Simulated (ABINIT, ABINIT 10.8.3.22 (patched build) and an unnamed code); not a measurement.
**CaF2 (Fluorite): Bethe-Salpeter spectra with ABINIT**

Aim: the absorption spectrum of CaF2 (Fluorite) with electron-hole interaction, and what each part of the kernel does.

Main program and level: ABINIT 10.8.3.22 (patched build) and the unnamed code; LDA and many-body steps on it, plane waves.

## (1) Starting point

The structure is cubic, space group Fm-3m (No. 225). The conventional cell has a = 5.462 Å, b = 5.462 Å, c = 5.462 Å, α = 90.00°, β = 90.00°, γ = 90.00°. Ca has 8 F at 2.37 Å nearest. Nearest to F lie 4 Ca at 2.37 Å. Farther neighbours and most contacts between anions are not listed.

The cell and positions come from the Crystallography Open Database and are kept as given unless a step says otherwise.

## (2) Empty states on the mesh, 4×4×4 mesh, 35 bands

This step: ABINIT 10.8.3.22 (patched build); DFT, LDA, plane waves, norm-conserving pseudopotentials.

The sums over transitions need many empty states on a uniform mesh; this step solves for them.

run.abi

```
acell 3*1.0 Angstrom
rprim 
  0.000000000000 2.731000000000 2.731000000000
  2.731000000000 0.000000000000 2.731000000000
  2.731000000000 2.731000000000 -0.000000000000
ntypat 2
znucl 20 9
natom 3
typat 1 2 2
xred 
  0.000000000000 0.000000000000 0.000000000000
  0.250000000000 0.250000000000 0.250000000000
  0.750000000000 0.750000000000 0.750000000000
pp_dirpath "pseudos"
pseudos "Ca.upf, F.upf"
ecut 36
ngkpt 4 4 4
nshiftk 1
shiftk 0 0 0
kptopt 1
chksymbreak 0
iscf -2
irdden 1
istwfk *1
nband 35
nbdbuf 4
tolwfr 1e-09
nstep 60
prtvol 0
indata_prefix "in"
outdata_prefix "out"
tmpdata_prefix "tmp"
```

On the command line:

```console
$ abinit run.abi > log
```

Numbers of over 12 decimals in the logs are rounded to 6 here.

The program printed:

```text
.Version 10.8.3.22 of ABINIT. v10.8.2 released Aug 2026.

 Symmetries : space group Fm -3 m (#225); Bravais cF (face-center cubic)
[... echo of the input left out ...]
== DATASET  1 ==================================================================
-   mpi_nproc: 1, omp_nthreads: -1 (-1 if OMP is not activated)

--- !DatasetInfo
iteration_state: {dtset: 1, }
dimensions: {natom: 3, nkpt: 8, mband: 35, nsppol: 1, nspinor: 1, nspden: 1, mpw: 2874, }
cutoff_energies: {ecut:  36.0, pawecutdg:  -1.0, }
[...]
0.43939    0.43939    0.63485    0.63485    0.63485    0.85000    0.88703    0.88703
   0.95356    0.95356    0.95356    1.02255    1.02255    1.02255    1.24435    1.32130
   1.32130    1.32130    1.44458
 prteigrs : prtvol=0 or 1, do not print more k-points.

== END DATASET(S) ==============================================================
================================================================================

 -outvars: echo values of variables after computation  --------
            nband          35
             nkpt           8
          spgroup         225
 [... the other variables as echoed above ...]

 Calculation completed.
```

This step gave:

```
gap                                                           : 6.948 eV
k of the valence top                                          : 0.5, 0.5, 0
k of the conduction bottom                                    : 0, 0, 0
least direct gap                                              : 7.206 eV
k points computed                                             : 8
lowest point of the top converged band, above the valence top : 30.64 eV
```

On this mesh the gap is 6.948 eV.

The density comes from a self-consistent run that is not shown.

## (3) Screening, 4×4×4 mesh, 31 bands, screening to 98 eV

The RPA dielectric matrix is built and inverted for each q.

This step: RPA screening on LDA, plane waves, norm-conserving pseudopotentials.

run.abi, as its differences from that of step 2:

```diff
@@ -21,10 +21,11 @@
 chksymbreak 0
-iscf -2
-irdden 1
 istwfk *1
-nband 35
-nbdbuf 4
-tolwfr 1e-09
-nstep 60
-prtvol 0
+occopt 1
+irdwfk 1
+optdriver 3
+nband 31
+ecuteps 3.6
+inclvkb 2
+awtr 1
+symchi 1
 indata_prefix "in"
```

On the command line:

```console
$ abinit run.abi > log
```

The program printed:

```text
.Version 10.8.3.22 of ABINIT. v10.8.2 released Aug 2026.

 Symmetries : space group Fm -3 m (#225); Bravais cF (face-center cubic)
[... echo of the input left out ...]
== DATASET  1 ==================================================================
-   mpi_nproc: 1, omp_nthreads: -1 (-1 if OMP is not activated)

--- !DatasetInfo
iteration_state: {dtset: 1, }
dimensions: {natom: 3, nkpt: 8, mband: 31, nsppol: 1, nspinor: 1, nspden: 1, mpw: 2874, }
cutoff_energies: {ecut:  36.0, pawecutdg:  -1.0, }
[...]
--------------------------------------------------------------------------------
[... chi0 elements left out ...]
 For q-point:  0.000010 0.000020 0.000030
  dielectric constant =   2.2146
  dielectric constant without local fields =   2.3515

  Average fulfillment of the sum rule on Im[epsilon] for q-point    1 :     24.48  [%]
[... wings left out ...]
  q-point number  2        q = ( 0.250000, 0.000000, 0.000000) [r.l.u.]
--------------------------------------------------------------------------------
[... chi0 elements left out ...]
  Average fulfillment of the sum rule on Im[epsilon] for q-point    2 :     42.42  [%]

 [... 6 further q-points ...]
```

This step gave:

- ε∞ with local fields, on this mesh, along the program's q direction: 2.215
- the same without local fields: 2.352
- plasma frequency: 28.50 eV
- plane waves in the screening matrix: 89

Local fields lower ε∞ by 6 %. On a Γ-centred mesh this coarse the value itself is usually too large, while a short band sum pulls it down.

## (4) Self-energy, 4×4×4 mesh, 31 bands, screening to 98 eV

The self-energy is evaluated for the states that the input lists, and the levels follow from it, in one-shot runs by the linearised quasiparticle equation.

This step: G0W0 on LDA, plane waves, norm-conserving pseudopotentials.

run.abi, as its differences from that of step 3:

```diff
@@ -24,8 +24,17 @@
 irdwfk 1
-optdriver 3
+optdriver 4
 nband 31
+gwcalctyp 0
+ecutsigx 36
+symsigma 1
+nkptgw 2
+kptgw 
+  0.5000000000 0.5000000000 0.0000000000
+  0.0000000000 0.0000000000 0.0000000000
+bdgw 
+  10 14
+  10 15
 ecuteps 3.6
-inclvkb 2
-awtr 1
-symchi 1
+irdscr 1
+ppmodel 1
 indata_prefix "in"
```

On the command line:

```console
$ abinit run.abi > log
```

The program printed:

```text
.Version 10.8.3.22 of ABINIT. v10.8.2 released Aug 2026.

 Symmetries : space group Fm -3 m (#225); Bravais cF (face-center cubic)
[... echo of the input left out ...]
== DATASET  1 ==================================================================
-   mpi_nproc: 1, omp_nthreads: -1 (-1 if OMP is not activated)

--- !DatasetInfo
iteration_state: {dtset: 1, }
dimensions: {natom: 3, nkpt: 8, mband: 31, nsppol: 1, nspinor: 1, nspden: 1, mpw: 2874, }
cutoff_energies: {ecut:  36.0, pawecutdg:  -1.0, }
[...]
Band     E0 <VxcDFT>   SigX SigC(E0)      Z dSigC/dE  Sig(E)    E-E0       E
[...]
14   9.815 -14.791  -7.132  -3.010   0.878  -0.139 -10.711   4.080  13.894
       15   9.815 -14.791  -7.132  -3.010   0.878  -0.139 -10.711   4.080  13.895

== END DATASET(S) ==============================================================
================================================================================

 -outvars: echo values of variables after computation  --------
           etotal      0.0000000000E+00
            nband          31
             nkpt           8
          spgroup         225
 [... the other variables as echoed above ...]

 Calculation completed.
```

This step gave:

| Property | Result |
| --- | --- |
| G0W0 gap on the points computed | 10.88 eV |
| starting gap on the mesh | 6.948 eV |
| k of the valence top | 0.5, 0.5, 0 |
| k of the conduction bottom | 0, 0, 0 |
| least direct G0W0 gap on the computed points | 11.18 eV |

The gap on the mesh goes from 6.95 eV to 10.88 eV, a correction of +3.94 eV.

The gap opens by 3.936 eV; the next steps shift the empty bands rigidly by 3.936 eV.

## (5) RPA with local fields (no direct term)

Optical absorption needs the electron-hole interaction, solved here in a basis of vertical transitions on the mesh.

This step: Bethe-Salpeter equation on LDA with a scissors shift, plane waves, norm-conserving pseudopotentials.

run.abi, as its differences from that of step 4:

```diff
@@ -24,17 +24,19 @@
 irdwfk 1
-optdriver 4
-nband 31
-gwcalctyp 0
-ecutsigx 36
-symsigma 1
-nkptgw 2
-kptgw 
-  0.5000000000 0.5000000000 0.0000000000
-  0.0000000000 0.0000000000 0.0000000000
-bdgw 
-  10 14
-  10 15
+optdriver 99
+bs_calctype 1
+mbpt_sciss 3.936 eV
+bs_loband 7
+nband 18
+bs_exchange_term 1
+bs_coulomb_term 0
+bs_coupling 0
+bs_algorithm 2
+bs_freq_mesh 0 17 0.1 eV
+zcut 0.15 eV
 ecuteps 3.6
+ecutwfn 18
+inclvkb 2
 irdscr 1
-ppmodel 1
+bs_haydock_niter 300
+bs_haydock_tol -0.02 0
 indata_prefix "in"
```

On the command line:

```console
$ abinit run.abi > log
```

The program printed:

```text
.Version 10.8.3.22 of ABINIT. v10.8.2 released Aug 2026.

 Symmetries : space group Fm -3 m (#225); Bravais cF (face-center cubic)
[... echo of the input left out ...]
== DATASET  1 ==================================================================
-   mpi_nproc: 1, omp_nthreads: -1 (-1 if OMP is not activated)

--- !DatasetInfo
iteration_state: {dtset: 1, }
dimensions: {natom: 3, nkpt: 8, mband: 18, nsppol: 1, nspinor: 1, nspden: 1, mpw: 1008, }
cutoff_energies: {ecut:  18.0, pawecutdg:  -1.0, }
electrons: {nelect:   2.40000000E+01, charge:   0.00000000E+00, occopt:   1.00000000E+00, tsmear:   1.00000000E-02, }

 Exciton: Calculation of dielectric properties by solving the Bethe-Salpeter equation
 in frequency domain and reciprocal space on a transitions basis set.
 Based on a program developed by L. Reining, V. Olevano, F. Sottile,
 S. Albrecht, and G. Onida. Incorporated in ABINIT by M. Giantomassi.

.Using double precision arithmetic ; gwpc =  8

[... cell and pseudopotentials left out ...]
--------------------------------------------------------------------------------

 ==== K-mesh for the wavefunctions ====
 Number of points in the irreducible wedge :     8
[... list of points left out ...]
 Together with 48 symmetry operations and time-reversal symmetry
 yields    64 points in the full Brillouin Zone.

 ==== Q-mesh for the screening function ====
 Number of points in the irreducible wedge :     8
[... list of points left out ...]
 Together with 48 symmetry operations and time-reversal symmetry
 yields    64 points in the full Brillouin Zone.

 vcoul_init : cutoff-mode = AUXILIARY_FUNCTION
 q-points for optical limit:   1
     1)      0.000010    0.000020    0.000030
 setmesh: FFT mesh size selected  =    24x   24x   24
          total number of points  =        13824

 ==== Fundamental parameters for the solution of the Bethe-Salpeter equation: ====
 Algorithm: Haydock technique.
 Dimension of the v, W matrices,  npweps  = 89
 Cutoff for the wavefunctions,    npwwfn  = 965
 Number of k-points in the IBZ,   nkibz   = 8
 Highest empty band included,     nband   = 18
 === Spin UP ===
 Number of resonant transitions          2304
 Lowest occupied state                   7
 Highest occupied state                  12
 Lowest unoccupied state                 13
 Highest unoccupied state                18
 Minimum frequency [eV]           Emin    =   0.00
 Maximum frequency [eV]           Emax    =  17.00
 Frequency step [eV]              dE      =   0.10
 Lorentzian broadening [eV]       eta     =   0.15
 RPA L0 with KS energies and KS wavefunctions
 Scissors operator energy [eV] =          3.94
 Local fields effects (v term) included
 Excitonic effects (W term) excluded
 Resonant-only calculation (Hermitian case)

 Calculating epsilon_Macro(q-->0,w), along the following directions:
 q = (  0.948440  0.000000  0.000000) [r.l.u.]
 q = (  0.000000  0.948440  0.000000) [r.l.u.]
 q = (  0.000000  0.000000  0.948440) [r.l.u.]
 q = (  0.000000  0.821374  0.821374) [r.l.u.]
 q = (  0.821374  0.000000  0.821374) [r.l.u.]
 q = (  0.821374  0.821374  0.000000) [r.l.u.]
 Number of electrons calculated from density =   23.9626; Expected =   24.0000
 average of density, n =  0.087165
 r_s =    1.3991
 omega_plasma =   28.4791 [eV]

. Writing resonant excitonic Hamiltonian on file out_BSR; file size=   0.04 [Gb].
 Writing KS-RPA macroscopic dielectric function without local fields to file: out_RPA_NLF_MDF
 Writing GW-RPA macroscopic dielectric function without local fields to file: out_GW_NLF_MDF
 >>> Haydock algorithm converged twice within haydock_tol=  -2.00E-02 after 105 iterations.
 >>> Haydock algorithm converged twice within haydock_tol=  -2.00E-02 after 101 iterations.
 >>> Haydock algorithm converged twice within haydock_tol=  -2.00E-02 after 106 iterations.
 >>> Haydock algorithm converged twice within haydock_tol=  -2.00E-02 after 106 iterations.
 >>> Haydock algorithm converged twice within haydock_tol=  -2.00E-02 after 101 iterations.
 >>> Haydock algorithm converged twice within haydock_tol=  -2.00E-02 after 106 iterations.
 Writing EXC Macroscopic dielectric function to file: out_EXC_MDF

 Macroscopic dielectric function:
 omega [eV] <KS_RPA_nlf>  <GW_RPA_nlf>  <BSE>
   0.0000   1.8156   0.0000   1.5924   0.0000   1.5880   0.0000
   0.1000   1.8157   0.0002   1.5924   0.0001   1.5881   0.0001
   0.2000   1.8159   0.0005   1.5925   0.0002   1.5882   0.0002
   0.3000   1.8163   0.0007   1.5927   0.0003   1.5883   0.0003
   0.4000   1.8168   0.0009   1.5929   0.0003   1.5885   0.0003
   0.5000   1.8175   0.0012   1.5931   0.0004   1.5887   0.0004
   0.6000   1.8184   0.0014   1.5934   0.0005   1.5891   0.0005
   0.7000   1.8194   0.0016   1.5938   0.0006   1.5894   0.0006
   0.8000   1.8206   0.0019   1.5942   0.0007   1.5898   0.0007
   0.9000   1.8219   0.0021   1.5947   0.0008   1.5903   0.0008

== END DATASET(S) ==============================================================
================================================================================

 -outvars: echo values of variables after computation  --------
           etotal      0.0000000000E+00
            nband          18
             nkpt           8
          spgroup         225
 [... the other variables as echoed above ...]

 Calculation completed.
```

This step gave:

- direct gap of the transition levels: 11.14 eV
- transitions in the window: 2304

The ε₂ has structure finer than the step of the table below, so its rows give means over 0.5 eV, whole bins alone (the curve runs from 0 to 16.9 eV). Peaks (eV: height): BSE 12.70: 1.89, 14.10: 5.09, 14.70: 4.80, 16.50: 2.58; no electron-hole interaction 12.70: 2.12, 14.00: 5.09, 14.70: 4.74, 16.50: 2.17; Kohn-Sham, no shift 8.80: 2.15, 10.00: 5.06, 10.70: 4.69, 12.50: 2.18.

Mean over the three Cartesian directions of q; broadening 0.15 eV; transition window only. Limits: finite bands, cutoff and mesh; coarse k mesh. The ε₂ by photon energy; means over each step:

| photon energy (eV) | BSE | no electron-hole interaction | Kohn-Sham, no shift |
| --- | --- | --- | --- |
| 0.5 | 4.2e-4 | 4.2e-4 | 0.00117 |
| 1.0 | 8.6e-4 | 8.8e-4 | 0.00234 |
| 1.5 | 0.0013 | 0.0013 | 0.0036 |
| 2.0 | 0.00176 | 0.00180 | 0.00500 |
| 2.5 | 0.00221 | 0.00230 | 0.00655 |
| 3.0 | 0.00280 | 0.00282 | 0.00840 |
| 3.5 | 0.00334 | 0.00342 | 0.0105 |
| 4.0 | 0.00398 | 0.00408 | 0.0132 |
| 4.5 | 0.00468 | 0.00483 | 0.0166 |
| 5.0 | 0.00552 | 0.00564 | 0.0213 |
| 5.5 | 0.00641 | 0.00660 | 0.0282 |
| 6.0 | 0.00754 | 0.00774 | 0.0396 |
| 6.5 | 0.00882 | 0.00910 | 0.0682 |
| 7.0 | 0.0104 | 0.0107 | 0.294 |
| 7.5 | 0.0124 | 0.0128 | 0.257 |
| 8.0 | 0.0149 | 0.0154 | 0.203 |
| 8.5 | 0.0181 | 0.0188 | 0.859 |
| 9.0 | 0.0227 | 0.0236 | 1.48 |
| 9.5 | 0.0294 | 0.0306 | 2.72 |
| 10.0 | 0.0411 | 0.0430 | 4.42 |
| 10.5 | 0.0733 | 0.0773 | 4.03 |
| 11.0 | 0.323 | 0.341 | 3.46 |
| 11.5 | 0.208 | 0.219 | 2.82 |
| 12.0 | 0.204 | 0.224 | 2.15 |
| 12.5 | 0.937 | 1.06 | 1.83 |
| 13.0 | 1.31 | 1.44 | 0.909 |
| 13.5 | 2.54 | 2.95 | 0.444 |
| 14.0 | 4.39 | 4.55 | 0.214 |
| 14.5 | 4.10 | 4.04 | 0.0851 |
| 15.0 | 3.30 | 3.29 | 0.0780 |
| 15.5 | 2.75 | 2.72 | 0.0683 |
| 16.0 | 2.27 | 2.05 | 0.0340 |
| 16.5 | 2.11 | 1.81 | 0.0371 |

## (6) Dielectric constant by perturbation theory

This step: unnamed code; DFT, LDA, linear response to an electric field, plane waves, PAW.

ε∞ sets how strongly the crystal screens. Perturbation theory gives it with local fields and without a sum over empty bands.

input.yaml

```yaml
crystal:
  lattice:
    - [0.0, 2.731, 2.731]
    - [2.731, 0.0, 2.731]
    - [2.731, 2.731, 0.0]
  atoms:
    - { symbol: Ca, position: [0.0, 0.0, 0.0] }
    - { symbol: F, position: [0.25, 0.25, 0.25] }
    - { symbol: F, position: [0.75, 0.75, 0.75] }
kpoints:
  mp_grid: { grid: [8, 8, 8] }
hamiltonian:
  xc: lda
scf:
  occupations: { method: fixed }
dielectric: {}
```

On the command line:

```console
$ dft run input.yaml --threads 1 --pin off --max-ram 1382MiB --backend cpu --events-out ev --progress --plain --runs-dir out
```

The program printed:

```text
Engine: dft, aarch64-unknown-linux-gnu
Pseudopotentials: kind: paw
Pseudopotential: Ca, paw, valence charge 10, recommended cutoff 420 eV (normal), Ca.paw
Pseudopotential: F, paw, valence charge 7, recommended cutoff 420 eV (normal), F.paw
Functional definition: SPW92
  exchange = slater_x
  correlation = pw_c
Crystal: 3 atoms, lattice volume = 40.738 Å³
[...]
0.00000    2.36358    0.00000
         0.00000   -0.00000    2.36358
    site 1:
        -1.18179   -0.00000    0.00000
        -0.00000   -1.18179   -0.00000
         0.00000    0.00000   -1.18179
    site 2:
        -1.18179   -0.00000    0.00000
        -0.00000   -1.18179   -0.00000
         0.00000    0.00000   -1.18179
  Z* charge neutrality: 1.493e-5 e pre-enforcement
  k-mesh period / interband length: 30.9 Å / 0.88 Å = 34.94 at k = (0.0000, 0.0000, 0.0000), direct gap 7.184 eV — 14 or more, which is no proof of convergence
[key lines of the parts left out:]
SCF converged after 7 iterations
Free energy (F): -3366.591874 eV
Fermi energy:    2.890568 eV
```

Run time: 12 s. Hardware: 1 thread; peak memory 0.35 GiB.

The field response gives a mean ε∞ of 2.32, which the model screening below takes as its input.

(Continued in part 2 of 2.)

[Paths, hosts, dates, memory and timing lines, banners, echoed tables and standing remarks are left out of the program output.]

[Logs are printed without paths, hosts, clocks, repeated set-up lines and the standing remarks that a program may print on its own settings, such as how far it seeks lower states.]

[Runs of the session that timed out or met a known fault of the program may be left out.]

[Hosts, paths, dates, database ids (printed as entryN), source tags and the programs' standing remarks are cut or masked in the printed files.]

[G0W0 gaps are taken among the corrected bands and points alone; a level outside them can change the order at an edge.]

[Where the unnamed code stands beside ABINIT at settings called matched, ABINIT's density can come from a denser mesh and the files from another edition; pairs whose starting gaps differed by over 0.03 eV were left out, so agreement reads better than it is.]
